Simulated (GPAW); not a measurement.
**Quasiparticle gap of MgF2 (P4_2/mnm) in GPAW**

Wanted: ground state, empty states, screening and self-energy for MgF2 (P4_2/mnm).

Program: GPAW 26.7.0. Level of theory: LDA and many-body steps on it, plane waves. Results are calculated unless marked as measured.

### Step 1. The starting structure

It takes space group P4_2/mnm (No. 136, tetragonal). Conventional cell: a = 4.625 Å, b = 4.625 Å, c = 3.052 Å, α = 90.00°, β = 90.00°, γ = 90.00°. Mg has 6 F at 1.98 to 2.00 Å nearest. F has 3 Mg at 1.98 to 2.00 Å nearest. Farther neighbours and most contacts between anions are not listed.

The cell and positions come from the Crystallography Open Database and are kept as given unless a step says otherwise.

### Step 2. Ground state

This step: GPAW 26.7.0; DFT, LDA, plane waves, PAW.

The ground-state density comes first.

The input, run.py:

```python
import json
import numpy as np
from gpaw.mpi import world
from ase import Atoms
from gpaw import GPAW, PW, FermiDirac

atoms = Atoms(['Mg', 'Mg', 'F', 'F', 'F', 'F'],
    cell=[[4.6250000000, 0.0000000000, 0.0000000000],
      [0.0000000000, 4.6250000000, 0.0000000000],
      [0.0000000000, 0.0000000000, 3.0520000000]],
    scaled_positions=[[0.0000000000, 0.0000000000, 0.0000000000],
      [0.5000000000, 0.5000000000, 0.5000000000],
      [0.3030000000, 0.3030000000, 0.0000000000],
      [0.1970000000, 0.8030000000, 0.5000000000],
      [0.6970000000, 0.6970000000, 0.0000000000],
      [0.8030000000, 0.1970000000, 0.5000000000]],
    pbc=(True, True, True))
calc = GPAW(mode=PW(600),
    xc='LDA',
    kpts={'size': (6, 6, 8), 'gamma': True},
    occupations=FermiDirac(0.001),
    nbands=-9,
    convergence={'density': 1e-6, 'bands': -3},
    maxiter=100,
    txt='gs.txt')
atoms.calc = calc
res = {'energy': atoms.get_potential_energy()}
kpts = calc.get_ibz_k_points()
res['kpts'] = kpts
res['eigenvalues'] = [calc.get_eigenvalues(kpt=k) for k in range(len(kpts))]
res['n_electrons'] = calc.get_number_of_electrons()
calc.write('gs.gpw')

if world.rank == 0:
    with open('result.json', 'w') as f:
        json.dump(res, f, default=lambda x: x.tolist())
```

Run with:

```sh
$ mpirun -n 8 gpaw python run.py
```

Numbers of over 12 decimals in the logs are rounded to 6 here.

The program printed:

```text
__  _  _
 | _ |_)|_||  |
 |__||  | ||/\| - 26.7.0

Input parameters:
  mode=PW(ecut=600.0),
  convergence={'density': 1e-06, 'bands': -3},
  kpts=MonkhorstPack(size=(6, 6, 8), gamma=True),
  maxiter=100,
  nbands=-9,
  occupations=Occupations(name='fermi-dirac', width=0.001, fixmagmom=False),
  xc=XC(name='LDA')
  [... matrices ...]
Diagonalizing LCAO Hamiltonian
Converting LCAO to pw mode
    .----------.
   /|          |
  / |          |
 *  | F        |
 |  .---MgF----.
 | /       F  /
 |/  F       /
 Mg---------*

Atoms  # Å, Bohr magnetons
|   | symbol |        x |        y |        z |    initial magnetic moments |
| 0 |     Mg | 0.000000 | 0.000000 | 0.000000 | ( 0.0000,  0.0000,  0.0000) |
| 1 |     Mg | 2.312500 | 2.312500 | 1.526000 | ( 0.0000,  0.0000,  0.0000) |
| 2 |      F | 1.401375 | 1.401375 | 0.000000 | ( 0.0000,  0.0000,  0.0000) |
| 3 |      F | 0.911125 | 3.713875 | 1.526000 | ( 0.0000,  0.0000,  0.0000) |
| 4 |      F | 3.223625 | 3.223625 | 0.000000 | ( 0.0000,  0.0000,  0.0000) |
| 5 |      F | 3.713875 | 0.911125 | 1.526000 | ( 0.0000,  0.0000,  0.0000) |

Unit cell  # Å
| periodic |        x |        y |        z |  lengths |    angles |
|      yes | 4.625000 | 0.000000 | 0.000000 | 4.625000 | 90.000000 |
|      yes | 0.000000 | 4.625000 | 0.000000 | 4.625000 | 90.000000 |
|      yes | 0.000000 | 0.000000 | 3.052000 | 3.052000 | 90.000000 |

Number of symmetries: 8
Symmetry operations  # r_c * U_cc + t_c -> r_c
|   | kind |            matrix            |
| 0 |  E   |  1, 0, 0,  0, 1, 0,  0, 0, 1 |
| 1 |  σ   |  1, 0, 0,  0, 1, 0,  0, 0,-1 |
| 2 |  σ   |  0, 1, 0,  1, 0, 0,  0, 0, 1 |
| 3 |  C2  |  0, 1, 0,  1, 0, 0,  0, 0,-1 |
| 4 |  σ   |  0,-1, 0, -1, 0, 0,  0, 0, 1 |
| 5 |  C2  |  0,-1, 0, -1, 0, 0,  0, 0,-1 |
| 6 |  C2  | -1, 0, 0,  0,-1, 0,  0, 0, 1 |
| 7 |  i   | -1, 0, 0,  0,-1, 0,  0, 0,-1 |

BZ-sampling:
  Number of BZ points: 288
  Number of IBZ points: 65

  Monkhorst-Pack size: [6, 6, 8]
  Monkhorst-Pack shift: [0.083333, 0.083333, 0.0625]

K-points  # in reciprocal-cell coordinates
|     |                                coordinates |     weight |
|   0 | (  0.00000000,   0.00000000,   0.00000000) | 0.00347222 |
|   1 | (  0.00000000,   0.00000000,   0.12500000) | 0.00694444 |
|   2 | (  0.00000000,   0.00000000,   0.25000000) | 0.00694444 |
|   3 | (  0.00000000,   0.00000000,   0.37500000) | 0.00694444 |
|   4 | (  0.00000000,   0.00000000,   0.50000000) | 0.00347222 |
|   5 | (  0.16666667,  -0.16666667,   0.00000000) | 0.00694444 |
|   6 | (  0.16666667,  -0.16666667,   0.12500000) | 0.01388889 |
|   7 | (  0.16666667,  -0.16666667,   0.25000000) | 0.01388889 |
|   8 | (  0.16666667,  -0.16666667,   0.37500000) | 0.01388889 |
|   9 | (  0.16666667,  -0.16666667,   0.50000000) | 0.00694444 |
| ... |                                            |            |
|  64 | (  0.50000000,   0.50000000,   0.50000000) | 0.00347222 |

Plane wave coefficients: 2200
Cutoff: 600.0 eV

Spin-components: 1 (collinear spins)
Bands:           33
Projectors:      30
Spin-degeneracy: 2
Datatype:        complex128

  Storage: CPU
  Wave functions: 74_165_520 bytes (9_270_690 per core)
  Projectors: 56_186_000 bytes (7_023_250 per core)
  [... matrices ...]
Parallelization:
  kpt:    8
  domain: 1
  band:   1

Density:
  Valence electrons: 48.0
  Components: 1
  Grid points: [27 27 18]
  Charge: 0.0  # |e|

Potential:
  Grid points: [27 27 18]

species:
  Mg:
    name:    Magnesium
    Z:       12.0
    valence: 10
    core:    2
    charge:  0.0  # [|e|]
    compensation charges:
      type: gauss
      rc: 0.33  # [Å]
      lmax: 2
    cutoffs:
      filter: 1.86  # [Å]
      core: 0.54  # [Å]
    projectors
    | kind |    occ | energy [eV] | rcut [Å] |
    |   2s |  2.000 |     -79.291 |    1.090 |
    |   3s |  2.000 |      -4.782 |    1.090 |
    |   2p |  6.000 |     -46.725 |    1.085 |
    |   3p |  0.000 |      -1.374 |    1.085 |
    |    d |        |       0.000 |    1.037 |

    Using partial waves for Mg as LCAO basis

  F:
    name:    Fluorine
    Z:       9.0
    valence: 7
    core:    2
    charge:  0.0  # [|e|]
    compensation charges:
      type: gauss
      rc: 0.20  # [Å]
      lmax: 2
    cutoffs:
      filter: 1.14  # [Å]
      core: 0.74  # [Å]
    projectors
    | kind |    occ | energy [eV] | rcut [Å] |
    |   2s |  2.000 |     -29.647 |    0.635 |
    |   2p |  5.000 |     -11.293 |    0.635 |
    |    s |        |      -2.435 |    0.635 |
    |    p |        |      15.918 |    0.635 |
    |    d |        |       0.000 |    0.635 |

    Using partial waves for F as LCAO basis

Reference energy: -21650.295202  # eV

eigensolver:
  PPCG
  Converge bands: -3
  niter=2

density mixing:
  MSR1-Mixer
  Pratt-step length: 0.05
  Maximum mixing coefficient: 0.75
  Old densities: 10
  SVD Regularization: 0.005
  Good broyden scale: 1.0
  Trust region scale: 1.0
  Backstep threshold: 4.0
  History deletion threshold: 6.0
  Fourier metric: weight=20.0, sigma=0.015

occupation numbers:
  Fermi-Dirac:
    width: 0.0010  # eV

poisson solver:
  ecut: 4800.0  # eV

xc functional:
  name: None

Initialization done in: 2.140 s

convergence criteria:
- Maximum integral of absolute [dens]ity change: 1e-06 electrons / valence electron
- Maximum [total energy] change in last 3 cyles: 0.0005 eV / valence electron
- Maximum integral of absolute [eigenst]ate change: 4e-08 eV^2 / valence electron
maximum number of iterations: 100

SCF iterations
|iter     |     time |      energy | eigst |  dens |
|iter:   1|  |  -36.557458 | +0.59 |       |
|iter:   2|  |  -36.054813 | -0.50 | -1.12 |
|iter:   3|  |  -34.514038 | -0.51 | -1.17 |
|iter:   4|  |  -34.502804 | -2.20 | -1.67 |
|iter:   5|  |  -34.502697c| -2.88 | -1.96 |
|iter:   6|  |  -34.502686c| -4.29 | -3.16 |
|iter:   7|  |  -34.502692c| -5.00 | -3.53 |
|iter:   8|  |  -34.502690c| -5.81 | -4.29 |
|iter:   9|  |  -34.502690c| -6.92 | -4.85 |
|iter:  10|  |  -34.502690c| -7.57c| -5.54 |
|iter:  11|  |  -34.502690c| -8.24c| -6.11c|

Converged in 11 steps
SCF loop duration: 13.466 s (1.224 s/step)
Energy contributions relative to reference atoms: (reference = -21650.295202)
  [... matrices ...]
Energy contributions:
  Kinetic:          32.647778
  Coulomb:         -31.442172
  Zero:              0.562489
  External:          0.000000
  Xc:              -36.270786
  Entropy:          -0.000000
  Spinorbit:         0.000000
  ----------------------------
  Free energy:     -34.502690
  Extrapolated:    -34.502690

dipole moment: (-6.677749, -6.677749, -22.562446)  # |e|*Ang

Fermi level: 1.838
Eigenvalues  # (at kpt = [0.000, 0.000, 0.000])
| band index |      eig [eV] | occ [0-2] |
|          0 |       -70.344 |     2.000 |
|        ... |               |           |
|         16 |        -2.234 |     2.000 |
|         17 |        -2.204 |     2.000 |
|         18 |        -1.539 |     2.000 |
|         19 |        -1.539 |     2.000 |
|         20 |        -1.029 |     2.000 |
|         21 |        -0.618 |     2.000 |
|         22 |        -0.618 |     2.000 |
|         23 |        -0.292 |     2.000 |
|         24 |         6.475 |     0.000 |
[...]
|         28 |        13.751 |     0.000 |
|         29 |        15.183 |     0.000 |
|         30 |        15.302 |     0.000 |
|         31 |        17.811 |     0.000 |
|         32 |        17.829 |     0.000 |

Gap: 6.767 eV
Transition (v -> c):
  (s=0, k=0, n=23, [0.00, 0.00, 0.00]) -> (s=0, k=0, n=24, [0.00, 0.00, 0.00])
No difference between direct/indirect transitions
# Writing to gs.gpw (mode='')
  [... matrices ...]
```

Wall time 18 s (8 MPI ranks of Arm Neoverse V1, shared host); peak memory 1.4 GiB.

Numbers from this step:

```
total energy               : -34.50 eV
gap                        : 6.767 eV
k of the valence top       : 0, 0, 0
k of the conduction bottom : 0, 0, 0
least direct gap           : 6.767 eV
```

The gap is direct, at Γ.

### Step 3. Bands along the symmetry lines

The cheap functional maps the bands first; the places of the edges decide which points the dearer methods must see.

The input, run.py:

```python
import json
import numpy as np
from gpaw.mpi import world
from gpaw import GPAW

path = [[0.000000, 0.000000, 0.000000],
    [0.000000, 0.062500, 0.000000],
    [0.000000, 0.125000, 0.000000],
    [0.000000, 0.187500, 0.000000],
    [0.000000, 0.250000, 0.000000],
    [0.000000, 0.312500, 0.000000],
    [0.000000, 0.375000, 0.000000],
    [0.000000, 0.437500, 0.000000],
    [0.000000, 0.500000, 0.000000],
    [0.062500, 0.500000, 0.000000],
    [0.125000, 0.500000, 0.000000],
    [0.187500, 0.500000, 0.000000],
    [0.250000, 0.500000, 0.000000],
    [0.312500, 0.500000, 0.000000],
    [0.375000, 0.500000, 0.000000],
    [0.437500, 0.500000, 0.000000],
    [0.500000, 0.500000, 0.000000],
    [0.437500, 0.437500, 0.000000],
    [0.375000, 0.375000, 0.000000],
    [0.312500, 0.312500, 0.000000],
    [0.250000, 0.250000, 0.000000],
    [0.187500, 0.187500, 0.000000],
    [0.125000, 0.125000, 0.000000],
    [0.062500, 0.062500, 0.000000],
    [0.000000, 0.000000, 0.000000],
    [0.000000, 0.000000, 0.062500],
    [0.000000, 0.000000, 0.125000],
    [0.000000, 0.000000, 0.187500],
    [0.000000, 0.000000, 0.250000],
    [0.000000, 0.000000, 0.312500],
    [0.000000, 0.000000, 0.375000],
    [0.000000, 0.000000, 0.437500],
    [0.000000, 0.000000, 0.500000],
    [0.000000, 0.062500, 0.500000],
    [0.000000, 0.125000, 0.500000],
    [0.000000, 0.187500, 0.500000],
    [0.000000, 0.250000, 0.500000],
    [0.000000, 0.312500, 0.500000],
    [0.000000, 0.375000, 0.500000],
    [0.000000, 0.437500, 0.500000],
    [0.000000, 0.500000, 0.500000],
    [0.062500, 0.500000, 0.500000],
    [0.125000, 0.500000, 0.500000],
    [0.187500, 0.500000, 0.500000],
    [0.250000, 0.500000, 0.500000],
    [0.312500, 0.500000, 0.500000],
    [0.375000, 0.500000, 0.500000],
    [0.437500, 0.500000, 0.500000],
    [0.500000, 0.500000, 0.500000],
    [0.437500, 0.437500, 0.500000],
    [0.375000, 0.375000, 0.500000],
    [0.312500, 0.312500, 0.500000],
    [0.250000, 0.250000, 0.500000],
    [0.187500, 0.187500, 0.500000],
    [0.125000, 0.125000, 0.500000],
    [0.062500, 0.062500, 0.500000],
    [0.000000, 0.000000, 0.500000],
    [0.000000, 0.500000, 0.000000],
    [0.000000, 0.500000, 0.062500],
    [0.000000, 0.500000, 0.125000],
    [0.000000, 0.500000, 0.187500],
    [0.000000, 0.500000, 0.250000],
    [0.000000, 0.500000, 0.312500],
    [0.000000, 0.500000, 0.375000],
    [0.000000, 0.500000, 0.437500],
    [0.000000, 0.500000, 0.500000],
    [0.500000, 0.500000, 0.000000],
    [0.500000, 0.500000, 0.062500],
    [0.500000, 0.500000, 0.125000],
    [0.500000, 0.500000, 0.187500],
    [0.500000, 0.500000, 0.250000],
    [0.500000, 0.500000, 0.312500],
    [0.500000, 0.500000, 0.375000],
    [0.500000, 0.500000, 0.437500],
    [0.500000, 0.500000, 0.500000]]
calc = GPAW('gs.gpw').fixed_density(kpts=path,
    symmetry='off',
    nbands=34,
    convergence={'bands': 30},
    txt='bands.txt')
res = {}
kpts = calc.get_ibz_k_points()
res['kpts'] = kpts
res['eigenvalues'] = [calc.get_eigenvalues(kpt=k) for k in range(len(kpts))]
res['n_electrons'] = calc.get_number_of_electrons()

if world.rank == 0:
    with open('result.json', 'w') as f:
        json.dump(res, f, default=lambda x: x.tolist())
```

Run with:

```sh
$ mpirun -n 8 gpaw python run.py
```

The program printed:

```text
Diagonalizing LCAO Hamiltonian
Converting LCAO to pw mode
convergence criteria:
- Maximum integral of absolute [eigenst]ate change: 4e-08 eV^2 / valence electron
maximum number of iterations: 100

SCF iterations
|iter     |     time |      energy | eigst |  dens |
|iter:   1|  |             | +0.74 |       |
|iter:   2|  |             | -0.14 |       |
|iter:   3|  |             | -0.64 |       |
[...]
|iter:  14|  |             | -6.78 |       |
|iter:  15|  |             | -7.32 |       |
|iter:  16|  |             | -7.81c|       |
SCF steps: 16
  __  _  _
 | _ |_)|_||  |
 |__||  | ||/\| - 26.7.0

Input parameters:
  mode=PW(ecut=600.0),
  convergence={'bands': 30},
  gpts=array([27, 27, 18]),
  kpts=KPoints(kpts=array([[0.    , 0.    , 0.    ],
         [0.    , 0.0625, 0.    ],
         [0.    , 0.125 , 0.    ],
         [0.    , 0.1875, 0.    ],
         [0.    , 0.25  , 0.    ],
         [0.    , 0.3125, 0.    ],
         [0.    , 0.375 , 0.    ],
[...]
[0.0625, 0.5   , 0.    ],
[...]
[0.1875, 0.5   , 0.    ],
[...]
[0.3125, 0.5   , 0.    ],
[...]
[0.4375, 0.4375, 0.    ],
[...]
[0.3125, 0.3125, 0.    ],
[...]
[0.1875, 0.1875, 0.    ],
[...]
[0.    , 0.    , 0.0625],
[...]
[0.    , 0.    , 0.1875],
[...]
[0.    , 0.    , 0.3125],
[...]
[0.    , 0.3125, 0.5   ],
[...]
[0.    , 0.4375, 0.5   ],
[...]
[0.3125, 0.5   , 0.5   ],
[...]
[0.4375, 0.5   , 0.5   ],
[...]
[0.1875, 0.1875, 0.5   ],
[...]
[0.0625, 0.0625, 0.5   ],
[...]
[0.5   , 0.5   , 0.25  ],
         [0.5   , 0.5   , 0.3125],
         [0.5   , 0.5   , 0.375 ],
         [0.5   , 0.5   , 0.4375],
         [0.5   , 0.5   , 0.5   ]])),
  maxiter=100,
  nbands=34,
  occupations=Occupations(name='fermi-dirac', width=0.001, fixmagmom=False),
  parallel={},
  symmetry=Symmetry(point_group=False, time_reversal=False),
  xc=XC(name='LDA')
```

It took 23 s on 8 MPI ranks; peak memory 1.5 GiB.

This step gave:

| Property | Result |
| --- | --- |
| gap | 6.767 eV |
| k of the valence top | 0, 0, 0 |
| k of the conduction bottom | 0, 0, 0 |
| least direct gap | 6.767 eV |

The gap is 6.767 eV, as in the run before at this level.

Electronic bands along the path, in eV, zero at the top of the highest filled band:

```csv
point,band 21,band 22,band 23,band 24,band 25,band 26,band 27,band 28
Γ,-0.74,-0.33,-0.33,0.00,6.77,11.85,11.85,13.30
halfway,-0.85,-0.81,-0.37,-0.15,7.52,10.91,12.24,13.46
X,-0.99,-0.99,-0.39,-0.39,9.18,9.18,13.09,13.09
halfway,-1.09,-1.09,-0.53,-0.53,9.68,9.68,12.34,12.34
M,-0.98,-0.98,-0.80,-0.80,10.90,10.90,10.94,10.94
halfway,-1.10,-0.89,-0.50,-0.28,8.17,11.29,11.34,13.32
Γ,-0.74,-0.33,-0.33,0.00,6.77,11.85,11.85,13.30
halfway,-1.65,-0.53,-0.53,-0.31,8.42,13.09,13.09,13.64
Z,-1.19,-1.19,-0.88,-0.88,11.50,11.50,14.55,14.55
halfway,-0.97,-0.97,-0.79,-0.79,11.78,11.78,14.08,14.08
R,-0.75,-0.75,-0.68,-0.68,12.38,12.38,13.11,13.11
halfway,-0.73,-0.73,-0.58,-0.58,12.51,12.51,13.12,13.12
A,-0.62,-0.62,-0.49,-0.49,12.90,12.90,12.95,12.95
halfway,-0.91,-0.79,-0.72,-0.71,11.95,12.06,13.81,14.16
Z,-1.19,-1.19,-0.88,-0.88,11.50,11.50,14.55,14.55
jump to X,-0.99,-0.99,-0.39,-0.39,9.18,9.18,13.09,13.09
halfway,-0.94,-0.94,-0.49,-0.49,10.34,10.34,14.16,14.16
R,-0.75,-0.75,-0.68,-0.68,12.38,12.38,13.11,13.11
jump to M,-0.98,-0.98,-0.80,-0.80,10.90,10.90,10.94,10.94
halfway,-0.71,-0.71,-0.64,-0.64,11.73,11.73,11.86,11.86
A,-0.62,-0.62,-0.49,-0.49,12.90,12.90,12.95,12.95
```

### Step 4. Empty states on the mesh, 4×4×4 mesh, 96 bands

The sums over transitions need many empty states on a uniform mesh; this step solves for them.

The input, run.py:

```python
import json
import numpy as np
from gpaw.mpi import world
from gpaw import GPAW

calc = GPAW('gs.gpw').fixed_density(kpts={'size': (4, 4, 4), 'gamma': True},
    nbands=112,
    convergence={'bands': 96},
    txt='nscf.txt')
calc.write('full.gpw', mode='all')
res = {}
kpts = calc.get_ibz_k_points()
res['kpts'] = kpts
res['eigenvalues'] = [calc.get_eigenvalues(kpt=k) for k in range(len(kpts))]
res['n_electrons'] = calc.get_number_of_electrons()

if world.rank == 0:
    with open('result.json', 'w') as f:
        json.dump(res, f, default=lambda x: x.tolist())
```

Run with:

```sh
$ mpirun -n 8 gpaw python run.py
```

The program printed:

```text
Diagonalizing LCAO Hamiltonian
Converting LCAO to pw mode
convergence criteria:
- Maximum integral of absolute [eigenst]ate change: 4e-08 eV^2 / valence electron
maximum number of iterations: 100

SCF iterations
|iter     |     time |      energy | eigst |  dens |
|iter:   1|  |             | +3.81 |       |
|iter:   2|  |             | +2.52 |       |
|iter:   3|  |             | +1.35 |       |
[...]
|iter:  12|  |             | -6.68 |       |
|iter:  13|  |             | -7.12 |       |
|iter:  14|  |             | -7.57c|       |
SCF steps: 14
  __  _  _
 | _ |_)|_||  |
 |__||  | ||/\| - 26.7.0

Input parameters:
  mode=PW(ecut=600.0),
  convergence={'bands': 96},
  gpts=array([27, 27, 18]),
  kpts=MonkhorstPack(size=(4, 4, 4), gamma=True),
  maxiter=100,
  nbands=112,
  occupations=Occupations(name='fermi-dirac', width=0.001, fixmagmom=False),
  parallel={},
  xc=XC(name='LDA')
# Writing to full.gpw (mode='all')
  [... matrices ...]

timing:  # [seconds]
  Total: 0.060  # ━━━━━━━━━━━━━━━━━━━━━━━━━━━━━━━━━━━━━━━━━━━━━━━━━━━━━━━━━━━
```

Elapsed: 25 s, on 8 MPI ranks; peak memory 1.6 GiB; 3.3 min of CPU time.

This step gave:

- gap: 6.767 eV
- k of the valence top: 0, 0, 0
- k of the conduction bottom: 0, 0, 0
- least direct gap: 6.767 eV
- k points computed: 21
- lowest point of the top converged band, above the valence top: 57.0954 eV

On this mesh the gap is 6.767 eV.

(Continued in part 2 of 2.)

[Paths, hosts, dates, memory and timing lines, banners, echoed tables and standing remarks are left out of the program output.]

[Logs are printed without paths, hosts, clocks, repeated set-up lines and the standing remarks that a program may print on its own settings, such as how far it seeks lower states.]

[Runs of the session that timed out or met a known fault of the program may be left out.]

[Hosts, paths, dates, database ids (printed as entryN), source tags and the programs' standing remarks are cut or masked in the printed files.]
